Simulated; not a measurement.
# TiB2 (P6/mmm): mode 6 A2u against volume, fitted and tested on a withheld row

System: TiB2 (P6/mmm), 2 B and 1 Ti in the cell. From the study “TiB2 (P6/mmm): zone-centre modes under pressure”.

Method: DFT LDA, scalar-relativistic, plane waves, PAW; PAW set soft_1. Settings shared by all rows: cutoff 420 eV. These are harmonic frequencies at zero temperature: anharmonic shifts, linewidths and thermal expansion are left out. The PAW files were made for PBE; the program adapts parts of them to the functional of the run, but their partial waves stay those of PBE, an approximation that was not tested in this session. Only the zone centre was solved, so an instability at another wavevector cannot show here.

Each mode is tracked from rest by its pattern, and modes that stay within 0.3 cm⁻¹ of each other stand once; shape and atoms are relaxed in each cell where symmetry leaves them free; all runs use 18×18×16 k points and Methfessel-Paxton smearing of 0.2 eV.

The table, with one value held back:

```
volume (Å³/atom)  mode 6 A2u (cm⁻¹)
          7.3575              648.3
           7.521              625.6
          7.6845              603.5
           7.848              582.1
          8.0115              561.2
          8.0932              551.0
           8.175              540.9
          8.3385                  ?
           8.502              501.7
          8.6655              482.8
```

**Question.** What mode 6 A2u should the row at volume = 8.3385 Å³/atom hold? Fit a suitable law to the other rows.

**Law.** A mode obeys ln ω = const − γ ln V where its Grüneisen parameter γ is constant; over this range γ drifts, so a cubic in u = ln(V/8.0932) is fitted. In symbols, ln ω = c0 + c1 u + c2 u² + c3 u³, with mode 6 A2u in cm⁻¹.

**Fit.** Least squares on 9 rows gives c0 = 6.3117, c1 = -1.826, c2 = -1.4372 and c3 = -2.0038.

```
volume (Å³/atom)    ln ω  computed     fit  computed − fit
          7.3575  6.4744     648.3  648.33           -0.03
           7.521  6.4387     625.6  625.56            0.04
          7.6845  6.4027     603.5  603.50            0.00
           7.848  6.3666     582.1  582.06            0.04
          8.0115  6.3301     561.2  561.20            0.00
          8.0932  6.3117     551.0  550.98            0.02
           8.175  6.2932     540.9  540.88            0.02
           8.502  6.2180     501.7  501.69            0.01
          8.6655  6.1796     482.8  482.79            0.01
```

At u = 0 the slope gives γ = −c1 = 1.83, and γ changes by −2 c2 = 2.87 per unit of ln V.

**Prediction.** At volume = 8.3385 Å³/atom, the fit gives ln ω = 6.2558, so the law predicts 521.05 cm⁻¹. The computed value is 521.1 cm⁻¹, within one unit of its last digit of the prediction. The row lies between fitted rows, so this is an interpolation.

Measured cost of this study's runs, whether or not they are used above (LDA, TiB2, 3 atoms, cutoff 420 eV), all on 4 threads of Intel Xeon at 2.50GHz (Skylake/Cascade Lake), shared host:

| run | k-mesh | runs | wall time |
| --- | --- | --- | --- |
| cell relaxation | 9×9×6 | 1 | 6.7 s |
| cell relaxation | 18×18×14 | 1 | 15 s |
| cell relaxation | 18×18×16 | 10 | 14 to 44 s each |
| DFPT phonons | 18×18×16 | 10 | 74 s to 1.9 min each |

[Logs are printed without paths, hosts, clocks, repeated set-up lines and the standing remarks that a program may print on its own settings, such as how far it seeks lower states.]

[Hosts, paths, dates, database ids (printed as entryN), source tags and the programs' standing remarks are cut or masked in the printed files.]
